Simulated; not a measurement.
# HfO2 (Fm-3m): how ε∞ follows the gap

The empty bands of HfO2 (Fm-3m) are shifted up rigidly by Δ, and ε∞ is computed for each shift.

The structure is cubic, space group Fm-3m (No. 225). The conventional cell has a = 5.115 Å, b = 5.115 Å, c = 5.115 Å, α = 90.00°, β = 90.00°, γ = 90.00°. Hf on site a has 8 O at 2.21 Å as nearest neighbours. O on site c is surrounded by 4 Hf at 2.21 Å.

Method: PBE, independent particles, k-mesh 8×8×8 with interpolation inside its cells, Gaussian parameter 0.1 eV.

Launch of the response step: `dft run input.yaml --threads 4 --pin off --max-ram 8192MiB --backend cpu --events-out ev --progress --plain --runs-dir out`. The series took 33 s in all, on 4 threads of Arm Neoverse V2 (shared host).

| Δ (eV) | ε∞ |
| --- | --- |
| 0.00 | 5.493 |
| 0.40 | ? |
| 0.80 | 5.121 |
| 1.20 | 4.960 |
| 1.60 | 4.813 |
| 2.00 | 4.677 |

With one effective transition at E₀ and fixed dipole strength, ε∞ − 1 = A/(E₀ + Δ), so 1/(ε∞ − 1) is linear in Δ.

Working, on the rows shown:

| x = Δ (eV) | y = 1/(ε∞ − 1) |
| --- | --- |
| 0 | 0.222568 |
| 0.8 | 0.24266 |
| 1.2 | 0.252525 |
| 1.6 | 0.262261 |
| 2 | 0.271961 |

Means: x̄ = 1.12, ȳ = 0.25039. Σ(x − x̄)(y − ȳ) = 0.05848, Σ(x − x̄)² = 2.368. Slope = 0.05848 / 2.368 = 0.0247; intercept = ȳ − slope · x̄ = 0.22273. Turned back into ε∞, the line misses the rows shown by at most 0.0033.

Q: Predict the last column of the withheld row from the fit.

A: At x = 0.4 the line gives y = 0.23261, that is 5.299. The run gave 5.298, so the interpolation is off by 0.001, 0.1 % of the range in the table.

Refitted with all rows, the slope is 0.02469 and the intercept 0.22275. These give E₀ = intercept/slope = 9.0 eV, far above the least direct gap of 3.72 eV: most of the screening comes from transitions well over the edge. Over the first step ε∞ falls by 9 % per eV. Excitons are left out and so are local fields; PBE gaps are as a rule too small. Spin-orbit coupling is left out.
